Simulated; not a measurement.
## Angle-resolved view of the (110) face of bcc Li (6-atom slab)

How far below the vacuum do the levels of the (110) face of bcc Li (6-atom slab) lie, and where along the normal do they sit?

Main program and level: unnamed code; DFT, PBEsol, plane-wave PAW, default files, scalar-relativistic.

**1. Set-up**

Symmetry: Im-3m, No. 229, cubic system. Conventional cell: a = 3.509 Å, b = 3.509 Å, c = 3.509 Å, α = 90.00°, β = 90.00°, γ = 90.00°. Nearest to Li lie 8 Li at 3.04 Å.

**2. The crystal that the slab is cut from**

The crystal itself, as given and without relaxation, is the reference for what the surface changes.

The input, input.yaml:

```yaml
crystal:
  lattice:
    - [-1.75465, 1.75465, 1.75465]
    - [1.75465, -1.75465, 1.75465]
    - [1.75465, 1.75465, -1.75465]
  atoms:
    - { symbol: Li, position: [0.0, 0.0, 0.0] }
kpoints:
  mp_grid: { grid: [16, 16, 16] }
scf:
  occupations: { method: fermi_dirac, width: 0.05 }
  n_extra_bands: 12
hamiltonian:
  xc: pbesol
  pseudopotentials: { kind: paw }
output:
  forces: true
  stress: true
  efg: { contact_densities: true }
  dos:
    projected: true
    de: 0.05
    e_range: [-30, 12]
    nscf_kmesh: { grid: [22, 22, 22] }
```

On the command line:

```sh
$ dft run input.yaml --threads 4 --pin off --max-ram 10240MiB --backend cpu --events-out ev --progress --plain --runs-dir out
```

Numbers of over 12 decimals in the logs are rounded to 6 here.

What it wrote:

```text
scf.n_extra_bands = 12 over 2 filled bands (N_el = 3.0): the run solves 14 bands
Engine: dft, x86_64-unknown-linux-gnu
Pseudopotentials: kind: paw
Pseudopotential: Li, paw, valence charge 3, recommended cutoff 420 eV (normal), Li.paw
Functional definition: PBEsol
  exchange = pbesol_x
  correlation = pbesol_c
Crystal: 1 atoms, lattice volume = 21.609 Å³
Basis set: ecut = 420 eV, 429 PW (Γ), exchange–correlation on 48×48×48 points (8 copies of the dense FFT grid, shifted against one another)
Bands: 14, of which v1, the nominal top of the filled ones, is band 2 counted from 1 (1 counted from 0)
Symmetry: 48 space group operations
Space group: Im-3m (ITA 229), of the structure as read, at distance tolerance 2.8e-5 Å
k-points: 145 of 4096
Non-local potential: Li, projectors of the file, l = 0: 3, l = 1: 2, l = 2: 1
PAW form: soft (Blöchl's): semilocal exchange-correlation on the pseudo side does not see the compensation charge
PAW one-centre angular grid: Li, 110 points (default); XC on 64 Gauss nodes
Initial density: superposition of atomic densities (neutral atoms: chi_scale 0, normalization atom), corrected by the library's trained network
Initial wavefunctions: pseudopotential atomic-orbital guess
Functional: x = pbesol(κ = 0.804, μ = 0.123457), c = pbesol(β = 0.046)
SCF iter   1: F=—  HF=-202.996991 eV  |F-HF|=—  |Δ(HF+E_count)|=         —  Δρ=1.40e-3  dr2=1.27e-4  ethr=1.77e-3  ⟨swp⟩=4.5  Hψ=9878  notcnv=0  defer=413
preconditioner: auto → none  [metal: Δε(μ)=0.036 eV  Ē_g=21.195 eV  σ=0.050 eV  W_gap=0.18  n_scr=0 (ndim 8)  ℏωp=8.0 eV  f_vac=0.000  D(μ)=0.55/eV (n_scr^D=0)]
SCF iter   2: F=—  HF=-202.996508 eV  |F-HF|=—  |Δ(HF+E_count)|=   4.83e-4  Δρ=5.38e-4  dr2=1.80e-5  ethr=4.23e-6  ⟨swp⟩=2.0  Hψ=3371  notcnv=0  defer=668
SCF iter   3: F=—  HF=-202.996425 eV  |F-HF|=—  |Δ(HF+E_count)|=   8.33e-5  Δρ=1.89e-5  dr2=4.56e-8  ethr=6.00e-7  ⟨swp⟩=2.0  Hψ=1391  notcnv=0  defer=668
iter 4 did not close the SCF: its close was put off for the readings that it lacked (scf_convergence_deferred on its scf_iter line)
SCF iter   4: F=-202.996425 eV  HF=-202.996425 eV  |F-HF|=7.15e-10  |Δ(HF+E_count)|=   4.23e-7  Δρ=1.63e-6  dr2=3.34e-10  ethr=1.52e-9  ⟨swp⟩=2.0  Hψ=1392  notcnv=0  defer=668
iter 5 did not close the SCF: its close was put off for the readings that it lacked (scf_convergence_deferred on its scf_iter line)
SCF iter   5: F=-202.996425 eV  HF=-202.996425 eV  |F-HF|=1.14e-13  |Δ(HF+E_count)|=  7.60e-10  Δρ=2.59e-8  dr2=4.34e-14  ethr=1.11e-11  ⟨swp⟩=2.4  Hψ=1398  notcnv=0  defer=668
SCF iter   6: F=-202.996425 eV  HF=-202.996425 eV  |F-HF|=8.53e-14  |Δ(HF+E_count)|=  2.84e-14  Δρ=7.65e-10  dr2=4.53e-17  ethr=1.00e-12  ⟨swp⟩=5.2  Hψ=8740  notcnv=0
SCF 1 converged in 6 iterations: F = -202.996425 eV  dr2 = 4.53e-17
  greatest PAW one-centre occupation: 0.999 electrons in one spin orbital (limit 2), on the Li atom at site 0 (counted from 0), in its partial waves of l = 0
NSCF: frozen V_eff on 328 k-points
SCF converged after 6 iterations
Free energy (F): -202.996425 eV
Harris-Foulkes:  -202.996425 eV  (|F-HF|=8.53e-14)
Internal energy: -202.992116 eV  (E = F + TS)
E sigma→0 (E₀):  -202.994270 eV
Entropy (-TS):   -0.004309 eV (-4.309 meV/atom)
Fermi energy:    0.816696 eV
--- Per-component energies (eV) ---
  E_band       = -90.946376
  E_kinetic    = 20.952148
  E_local      = -133.908361  (includes V_loc(G=0)·N_el)
  E_nonlocal   = -33.222638
  E_hartree    = 39.754239
  E_xc         = -9.785655
  E_vxc        = -12.665770  (∫ρ·V_xc dr)
  E_paw        = -19.584264  (= ΣΔE_a)
  E_vpaw       = -11.610244  (= ΣTr[D̂ρ^β])
  E_aug_tail   = 0.000010  (compensation charges beyond the density's cutoff)
  E_ewald      = -67.197595
  E_smearing   = -0.004309  (= −TS)
  E_closure    = 0.000000  (closes the sum)
  Σ components = -202.996425   (vs F -202.996425, Δ=0.00e0)
--- Forces (eV/Å), atoms counted from 1 ---
  atom   1  Li     0.00000000     0.00000000     0.00000000
  max |Σ_I F_I| component: 1.64e-32 eV/Å
--- Stress (GPa, compression-positive) ---
       -0.798606      -0.000000      -0.000000
        0.000000      -0.798606      -0.000000
        0.000000      -0.000000      -0.798606
  P = ⅓ Tr σ = -0.7986 GPa (-7.986 kbar)
--- PAW observables at the nuclei: V_zz in 10²¹ V/m², potentials from the cell's mean, atoms counted from 1 ---
  atom   1  Li V_zz =    -0.000000   η = 0.0000   by run symmetry: forbidden
            electrostatic potential = -160.576647 V   contact ρ = 93.249284 e/Å³
--- Band table (eV; the first three rows and the last of 145) ---
  k-point 0: bands = [-45.2243, -2.6561, 14.8472, 14.8472, 14.8472, 19.3810, ... 8 higher]
  k-point 1: bands = [-45.2237, -2.5838, 14.3582, 14.4831, 14.7227, 18.2998, ... 8 higher]
  k-point 2: bands = [-45.2219, -2.3670, 12.9429, 13.7092, 14.3698, 17.2906, ... 8 higher]
  k-point 144: bands = [-45.1976, 6.1318, 6.1318, 6.1318, 8.3111, 8.3111, ... 8 higher]
```

The job ended after 3 s (4 threads of AMD EPYC 7R13 (Zen 3), shared host; peak memory 0.34 GiB).

In the SCF lines HF is the Harris–Foulkes energy and dr2 the Hartree energy of the density residual, in eV; the loop may stop once dr2 is under the threshold and the program's other checks hold. Hψ counts applications of the Hamiltonian.

This step gave:

| Item | Value |
| --- | --- |
| free energy | -202.9964 eV |
| energy at zero smearing | -202.9943 eV |
| smearing term TS | 0.004309 eV |
| Fermi energy | 0.8167 eV |
| symmetry operations | 48 |
| pressure | -0.7986 GPa |
| zero of energy | Fermi level |
| share of occupied states in no projected shell | 0.0882 of the occupied states in the window |
| DOS at the Fermi level | 0.485 states/eV/cell |

This run's widths, added to any smearing of the DOS itself: Gaussian 0.6 eV, Lorentzian 0.1 eV plus 0.03 an eV of depth. Table of intensity by binding energy, zero at the Fermi level; values in % of the maximum within 13 eV:

| binding energy (eV) | 21.2 eV | 40.8 eV | 1486.7 eV = 9251.7 eV |
| --- | --- | --- | --- |
| -1.43 | 0.995 | 0.995 | 0.994 |
| -1.12 | 1.39 | 1.38 | 1.38 |
| -0.82 | 2.27 | 2.26 | 2.25 |
| -0.53 | 6.26 | 6.20 | 6.14 |
| -0.23 | 25.0 | 24.7 | 24.4 |
| -0.03 | 50.4 | 49.8 | 49.3 |
| 0.07 | 64.3 | 63.7 | 63.1 |
| 0.38 | 93.7 | 93.1 | 92.7 |
| 0.68 | 100.0 | 100.0 | 99.9 |
| 0.97 | 97.5 | 97.9 | 98.2 |
| 1.27 | 92.8 | 93.4 | 93.8 |
| 1.57 | 86.8 | 87.5 | 88.1 |
| 1.98 | 77.4 | 78.1 | 78.7 |
| 2.27 | 69.1 | 69.8 | 70.4 |
| 2.58 | 59.3 | 59.9 | 60.5 |
| 2.88 | 47.4 | 47.9 | 48.3 |
| 3.17 | 32.2 | 32.6 | 32.9 |
| 3.48 | 16.1 | 16.3 | 16.5 |
| 3.77 | 5.93 | 5.99 | 6.05 |
| 4.08 | 2.38 | 2.40 | 2.42 |
| 4.38 | 1.38 | 1.40 | 1.41 |
| 4.67 | 0.978 | 0.986 | 0.993 |
| 4.97 | 0.746 | 0.752 | 0.757 |

Recipe: projected DOS times atomic cross section and asymmetry factor (unpolarised light, 90° from the beam), occupied states only, Fermi edge at 300 K, a Lorentzian width of 0.1 eV growing by 0.03 eV per eV of binding energy, and a resolution of 0.6 eV. Curves are cut 10 eV under the photon energy, above any shell that the free atom's threshold puts out of reach, or at the lower edge of the window: 5 eV at 21.2 eV, 5 eV at 40.8 eV, 5 eV at 1486.7 eV and 5 eV at 9251.7 eV. Matrix elements of the solid and inelastic losses aren't modelled, nor non-dipole terms, which matter above 3 keV.

Share of each shell in the spectrum's area (%), by photon energy:

| shell | 21.2 eV | 40.8 eV | 1486.7 eV | 9251.7 eV |
| --- | --- | --- | --- | --- |
| Li 2s | 98.6 | 99.3 | 100.0 | 100.0 |

At the Fermi level the DOS is 0.48 states/eV a cell.

**3. Relaxation**

System of this step: Li. The cell holds 6 atoms: 6 Li. Its edges and angles: a = 3.039 Å, b = 4.963 Å, c = 25.407 Å, α = 90.0°, β = 90.0°, γ = 144.7°. It derives from Li. How the cell was made: stoichiometric; both faces alike. Regions: L1, 1 atom (1 Li); L2, 1 atom (1 Li); L3, 1 atom (1 Li); mid, 1 atom (1 Li); rest, 2 atoms (2 Li). Vacuum lies along c.

Levels and vacuum steps follow bond lengths, so the atoms are relaxed first. 2 atoms are held to stand for the bulk.

The input, input.yaml:

```yaml
crystal:
  lattice:
    - [3.0391429495, 0.0, 0.0]
    - [-4.0521905993, 2.8653314514, 0.0]
    - [0.0, 0.0, 25.4072491361]
  atoms:
    - { symbol: Li, position: [1.0, 1.0, 0.744167503] }
    - { symbol: Li, position: [1.0, 0.5, 0.646500502] }
    - { symbol: Li, position: [1.0, 1.0, 0.548833501] }
    - { symbol: Li, position: [1.0, 0.5, 0.451166499] }
    - { symbol: Li, position: [1.0, 1.0, 0.353499498] }
    - { symbol: Li, position: [1.0, 0.5, 0.255832497] }
kpoints:
  mp_grid: { grid: [16, 16, 1] }
scf:
  occupations: { method: fermi_dirac, width: 0.05 }
  n_extra_bands: 8
hamiltonian:
  xc: pbesol
  pseudopotentials: { kind: paw }
output:
  forces: true
  write_potential: true
  volumetric_format: []
relax:
  f_tol: 0.03
  max_steps: 45
  constraints: [{ sites: [2, 3] }]
```

What it wrote:

```text
[...]
Crystal: 6 atoms, lattice volume = 221.250 Å³
Basis set: ecut = 420 eV, 4297 PW (Γ), exchange–correlation on 48×72×360 points (8 copies of the dense FFT grid, shifted against one another)
Bands: 17, of which v1, the nominal top of the filled ones, is band 9 counted from 1 (8 counted from 0)
Symmetry: 8 space group operations
[...]
k-points: 73 of 256
[...]
SCF iter   1: F=—  HF=-1217.431372 eV  |F-HF|=—  |Δ(HF+E_count)|=         —  Δρ=1.29e-3  dr2=3.50e-2  ethr=1.77e-3  ⟨swp⟩=6.3  Hψ=7178  notcnv=0  defer=26
[...]
SCF iter   6: F=-1217.426518 eV  HF=-1217.426518 eV  |F-HF|=1.43e-10  |Δ(HF+E_count)|=   6.19e-8  Δρ=1.04e-6  dr2=1.08e-8  ethr=1.04e-9  ⟨swp⟩=5.8  Hψ=5495  notcnv=0
SCF 1 converged in 6 iterations: F = -1217.426518 eV  dr2 = 1.08e-8
[...]
relax step   1: F+E_penalty+E_count = -1217.42651772 eV  Δ(F+E_penalty+E_count) = +0.000e0 eV  max|allowed force component| = 1.144e-1 eV/Å  Δτ_max = 0.0000 Å  (6 SCF iters, dr2 threshold 2.25e-5 eV, accepted)
[...]
iter 1 solved again at ethr=1.60e-3 eV; its pass at ethr=3.10e-3 eV (dr2=2.89e-1 eV) is discarded
[...]
SCF iter   7: F=-1217.451551 eV  HF=-1217.451551 eV  |F-HF|=5.52e-10  |Δ(HF+E_count)|=   3.36e-8  Δρ=7.36e-7  dr2=6.00e-9  ethr=5.56e-10  ⟨swp⟩=6.9  Hψ=4817  notcnv=0
SCF 2 converged in 7 iterations: F = -1217.451551 eV  dr2 = 6.00e-9
[...]
relax step   2: F+E_penalty+E_count = -1217.45155092 eV  Δ(F+E_penalty+E_count) = -2.503e-2 eV  max|allowed force component| = 2.689e-2 eV/Å  Δτ_max = 0.1929 Å  (7 SCF iters, accepted)
[...]
SCF iter   6: F=-1217.453837 eV  HF=-1217.453837 eV  |F-HF|=9.36e-9  |Δ(HF+E_count)|=   2.06e-7  Δρ=1.88e-6  dr2=5.41e-8  ethr=5.56e-10  ⟨swp⟩=6.3  Hψ=5547  notcnv=0
SCF 3 converged in 6 iterations: F = -1217.453837 eV  dr2 = 5.41e-8
[...]
relax step   3: F+E_penalty+E_count = -1217.45383681 eV  Δ(F+E_penalty+E_count) = -2.286e-3 eV  max|allowed force component| = 5.387e-3 eV/Å  Δτ_max = 0.0998 Å  (6 SCF iters, accepted)
NSCF: frozen V_eff on 73 k-points
the band table was solved once a step of the walk had ended and its energy, with any forces and stress, was formed, with the checks that follow a solve (9797 applications of the Hamiltonian). They found nothing against the state; the energy, forces and stress were not computed again (output.eigenvalues in the input reference)
WARN: The output density's exchange-correlation potential varies sharply where the density is thin. Do not read a vacuum level from v_tot or v_xc, or from such a field of the output density. On a cell that repeats whose density bears no net charge and no dipole along the vacuum's axis use v_es (v_loc + v_h of the components); under efield.dipole_correction with no amplitude use v_es + v_field, which holds any externa [...]
SCF converged after 6 iterations
Free energy (F): -1217.453837 eV
[...]
Internal energy: -1217.430544 eV  (E = F + TS)
E sigma→0 (E₀):  -1217.442190 eV
Entropy (-TS):   -0.023293 eV (-3.882 meV/atom)
Fermi energy:    -0.746947 eV
[...]
--- Forces (eV/Å), atoms counted from 1 ---
  atom   1  Li     0.00000000     0.00000000     0.00172257
  atom   2  Li    -0.00000000    -0.00000000     0.00538672
  atom   3  Li     0.00000000    -0.00000000    -0.04997021
  atom   4  Li    -0.00000000     0.00000000     0.04997021
  atom   5  Li     0.00000000     0.00000000    -0.00538672
  atom   6  Li    -0.00000000    -0.00000000    -0.00172257
  max |Σ_I F_I| component: 3.04e-18 eV/Å
--- Band table (eV; the first three rows and the last of 73) ---
  k-point 0: bands = [... 5 lower, -46.6623, -4.1695, -3.9006, -3.3444, -2.5749, -1.6647, -0.7541, -0.2942, ... 4 higher]
  k-point 1: bands = [... 5 lower, -46.6620, -4.1160, -3.8474, -3.2905, -2.5202, -1.6068, -0.6903, -0.2237, ... 4 higher]
  k-point 2: bands = [... 5 lower, -46.6612, -3.9554, -3.6877, -3.1294, -2.3572, -1.4346, -0.5003, -0.0125, ... 4 higher]
  k-point 72: bands = [... 5 lower, -46.6490, -0.4814, -0.1855, 0.5298, 1.4779, 2.3329, 2.4823, 2.7549, ... 4 higher]
--- Relaxed structure (3 steps of the walk, 3 accepted, 0 SCFs on fresh bases) ---
  F+E_penalty+E_count = -1217.45383681 eV   max|allowed force component| = 5.387e-3 eV/Å
  atoms:
    - { symbol: Li, position: [1.000000, 1.0, 0.732647] }
    - { symbol: Li, position: [1.000000, 0.500000, 0.642438] }
    - { symbol: Li, position: [1.000000, 1.0, 0.548834] }
    - { symbol: Li, position: [1.000000, 0.500000, 0.451166] }
    - { symbol: Li, position: [1.000000, 1.0, 0.357562] }
    - { symbol: Li, position: [1.000000, 0.500000, 0.267353] }
```

Elapsed: 12 s, on 4 threads; peak memory 0.69 GiB.

The steps of the relaxation:

| step | energy less that of the first step (eV) | largest force component (eV/Å) |
| --- | --- | --- |
| 1 | 0.0000 | 0.1144 |
| 2 | -0.0250 | 0.0269 |
| 3 | -0.0273 | 0.0054 |

Forces are held to the 8 operations that the run works with; a distortion that breaks them can't arise in this run.

The atoms that moved most (Å):

| atom | dx | dy | dz | length |
| --- | --- | --- | --- | --- |
| Li1 | 0.000 | 0.000 | -0.293 | 0.293 |
| Li6 | 0.000 | 0.000 | 0.293 | 0.293 |
| Li2 | 0.000 | 0.000 | -0.103 | 0.103 |
| Li5 | 0.000 | 0.000 | 0.103 | 0.103 |

Final coordinates:

```cif
data_structure
_symmetry_space_group_name_H-M 'P 1'
_symmetry_Int_Tables_number 1
_cell_length_a 3.0391
_cell_length_b 4.9629
_cell_length_c 25.4072
_cell_angle_alpha 90.000
_cell_angle_beta 90.000
_cell_angle_gamma 144.736
_cell_volume 221.25
loop_
_atom_site_label
_atom_site_type_symbol
_atom_site_fract_x
_atom_site_fract_y
_atom_site_fract_z
_atom_site_occupancy
Li1 Li 0.00000 0.00000 0.73265 1
Li2 Li 0.00000 0.50000 0.64244 1
Li3 Li 0.00000 0.00000 0.54883 1
Li4 Li 0.00000 0.50000 0.45117 1
Li5 Li 0.00000 0.00000 0.35756 1
Li6 Li 0.00000 0.50000 0.26735 1
```

This step gave:

- free energy: -1217.4538 eV
- energy at zero smearing: -1217.4422 eV
- smearing term TS: 0.02329 eV
- Fermi energy: -0.7469 eV
- symmetry operations: 8
- work function, upper face: 3.172 eV
- work function, lower face: 3.172 eV

The relaxation ends 4.6 meV an atom lower, with a largest force component of 0.0054 eV/Å on the free atoms.

**4. Layer-resolved bands, DOS and potential**

This is the main run. States are solved along the surface zone's path and weighed by where they lie along the normal, since photoemission sees the top layers.

The input, input.yaml:

```yaml
crystal:
  lattice:
    - [3.0391429495, 0.0, 0.0]
    - [-4.0521905993, 2.8653314514, 0.0]
    - [0.0, 0.0, 25.4072491361]
  atoms:
    - { symbol: Li, position: [1.0, 1.0, 0.7326473164] }
    - { symbol: Li, position: [1.0, 0.5, 0.6424376319] }
    - { symbol: Li, position: [1.0, 1.0, 0.548833501] }
    - { symbol: Li, position: [1.0, 0.5, 0.451166499] }
    - { symbol: Li, position: [1.0, 1.0, 0.3575623681] }
    - { symbol: Li, position: [1.0, 0.5, 0.2673526836] }
kpoints:
  mp_grid: { grid: [20, 20, 1] }
scf:
  occupations: { method: fermi_dirac, width: 0.05 }
  n_extra_bands: 9
hamiltonian:
  xc: pbesol
  pseudopotentials: { kind: paw }
output:
  forces: true
  write_potential: true
  volumetric_format: []
  efg: { contact_densities: true }
  dos:
    projected: true
    de: 0.05
    e_range: [-30, 12]
    method: { smearing: { sigma: 0.15, scheme: gaussian } }
  eigenstates:
    kpoints:
      - [0.5, 0.0, 0.0]
      - [0.45833333, 0.0, 0.0]
      - [0.41666667, 0.0, 0.0]
      - [0.375, 0.0, 0.0]
      - [0.33333333, 0.0, 0.0]
      - [0.29166667, 0.0, 0.0]
      # [... 32 more points ...]
      - [0.05, 0.05, 0.0]
      - [0.025, 0.025, 0.0]
    e_range: [-8.0, 4.0]
    unfold:
      supercell_matrix: [[1, 0, 0], [0, 1, 0], [0, 0, 1]]
      layers:
        axis: 3
        edges: [0.109917, 0.404364, 0.404464, 0.595535, 0.595635, 0.890082]
```

What it wrote:

```text
[...]
Crystal: 6 atoms, lattice volume = 221.250 Å³
Basis set: ecut = 420 eV, 4297 PW (Γ), exchange–correlation on 48×72×360 points (8 copies of the dense FFT grid, shifted against one another)
Bands: 18, of which v1, the nominal top of the filled ones, is band 9 counted from 1 (8 counted from 0)
Symmetry: 8 space group operations
[...]
k-points: 111 of 400
[...]
SCF iter   1: F=—  HF=-1217.455636 eV  |F-HF|=—  |Δ(HF+E_count)|=         —  Δρ=1.19e-3  dr2=3.70e-3  ethr=1.77e-3  ⟨swp⟩=6.3  Hψ=11309  notcnv=0  defer=80
[...]
SCF iter   6: F=-1217.451897 eV  HF=-1217.451897 eV  |F-HF|=1.87e-9  |Δ(HF+E_count)|=   5.80e-8  Δρ=6.29e-7  dr2=3.54e-9  ethr=5.56e-10  ⟨swp⟩=13.6  Hψ=11930  notcnv=0
SCF 1 converged in 6 iterations: F = -1217.451897 eV  dr2 = 3.54e-9
[...]
SCF converged after 6 iterations
Free energy (F): -1217.451897 eV
[...]
Internal energy: -1217.427989 eV  (E = F + TS)
E sigma→0 (E₀):  -1217.439943 eV
Entropy (-TS):   -0.023908 eV (-3.985 meV/atom)
Fermi energy:    -0.735868 eV
[...]
--- Forces (eV/Å), atoms counted from 1 ---
  atom   1  Li    -0.00000000     0.00000000     0.00474585
  atom   2  Li     0.00000000    -0.00000000     0.00683208
  atom   3  Li     0.00000000     0.00000000    -0.05371825
  atom   4  Li    -0.00000000    -0.00000000     0.05371825
  atom   5  Li    -0.00000000     0.00000000    -0.00683208
  atom   6  Li     0.00000000     0.00000000    -0.00474585
  max |Σ_I F_I| component: 3.47e-18 eV/Å
[...]
atom   1  Li V_zz =    +0.099245   η = 0.0468   by run symmetry: allowed
            electrostatic potential = -158.714726 V   contact ρ = 93.330550 e/Å³
  atom   2  Li V_zz =    -0.014806   η = 0.1224   by run symmetry: allowed
            electrostatic potential = -159.179357 V   contact ρ = 93.257096 e/Å³
  atom   3  Li V_zz =    +0.004699   η = 0.2597   by run symmetry: allowed
            electrostatic potential = -159.093906 V   contact ρ = 93.251804 e/Å³
  atom   4  Li V_zz =    +0.004699   η = 0.2597   by run symmetry: allowed
            electrostatic potential = -159.093906 V   contact ρ = 93.251804 e/Å³
  atom   5  Li V_zz =    -0.014806   η = 0.1224   by run symmetry: allowed
            electrostatic potential = -159.179357 V   contact ρ = 93.257096 e/Å³
  atom   6  Li V_zz =    +0.099245   η = 0.0468   by run symmetry: allowed
            electrostatic potential = -158.714726 V   contact ρ = 93.330550 e/Å³
--- Band table (eV; the first three rows and the last of 111) ---
  k-point 0: bands = [... 5 lower, -46.6717, -4.1772, -3.9092, -3.3501, -2.5820, -1.6691, -0.7574, -0.2988, ... 5 higher]
  k-point 1: bands = [... 5 lower, -46.6715, -4.1429, -3.8751, -3.3156, -2.5470, -1.6320, -0.7165, -0.2537, ... 5 higher]
  k-point 2: bands = [... 5 lower, -46.6709, -4.0401, -3.7729, -3.2124, -2.4424, -1.5214, -0.5945, -0.1185, ... 5 higher]
  k-point 110: bands = [... 5 lower, -46.6584, -0.4892, -0.1938, 0.5240, 1.4709, 2.3252, 2.4735, 2.7487, ... 5 higher]
```

Wall time 10 s (4 threads); peak memory 0.77 GiB.

This step gave:

```
free energy                                    : -1217.4519 eV
energy at zero smearing                        : -1217.4399 eV
smearing term TS                               : 0.02391 eV
Fermi energy                                   : -0.7359 eV
share of occupied states in no projected shell : 0.0909 of the occupied states in the window
DOS at the Fermi level                         : 2.893 states/eV/cell
```

(Continued in part 2 of 2.)

[Logs are printed without paths, hosts, clocks, repeated set-up lines and the standing remarks that a program may print on its own settings, such as how far it seeks lower states.]

[Hosts, paths, dates, database ids (printed as entryN), source tags and the programs' standing remarks are cut or masked in the printed files.]

[Maps of the electrostatic potential energy from the program leave out the sawtooth potential of an applied field or a dipole correction, so their vacuum need not be flat; work functions include it.]
